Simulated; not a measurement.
Computed results, one entry a study.

```json
{"subject": "LiO2 (Fm-3m): from the cell to its phonons", "lattice_ang": [[-0.0, 2.318, 2.318], [2.318, 0.0, 2.318], [2.318, 2.318, -0.0]], "atoms": [["Li", 1.0, 0.0, 0.0], ["O", 0.25, 0.25, 0.25], ["O", 0.75, 0.75, 0.75]], "method": "DFT PBE, scalar-relativistic, plane waves, PAW; PAW set soft_1", "program": "unnamed code", "settings_of_one_run": "cutoff 420 eV, 16×16×16 k-mesh, 4×4×4 q-mesh, Methfessel-Paxton occupations, smearing width 0.2 eV, PAW set soft 1", "cost": "3 runs, 10 min in all on 4 threads of Arm Neoverse N1, shared host (the runs of this entry)", "notes": "The program’s warnings: vibrations at or below zero. With no gap, or one that is small against the smearing, the frequencies hang on the k mesh and the smearing, most of all near Kohn anomalies. The phonon runs are without spin polarisation, although the cell has an odd electron count. These are harmonic frequencies at zero temperature: anharmonic shifts, linewidths and thermal expansion are left out.", "results": {"space_group_within_0p01_a": "Fm-3m", "volume_per_atom": "8.30 Å³", "electronic_character": "no gap on this mesh", "highest_optical_mode_at_the_zone_centre_no_lo_to_term": "454 cm⁻¹", "lowest_optical_zone_centre_mode": "368 cm⁻¹", "lowest_mode_on_the_q_mesh_acoustic_modes_at_gamma_apart": "-370 cm⁻¹", "highest_frequency_on_the_path_or_at_a_solved_wavevector": "508 cm⁻¹", "imaginary_modes_on_the_4x4x4_q_mesh": "yes"}}
```

[Logs are printed without paths, hosts, clocks, repeated set-up lines and the standing remarks that a program may print on its own settings, such as how far it seeks lower states.]

[Hosts, paths, dates, database ids (printed as entryN), source tags and the programs' standing remarks are cut or masked in the printed files.]
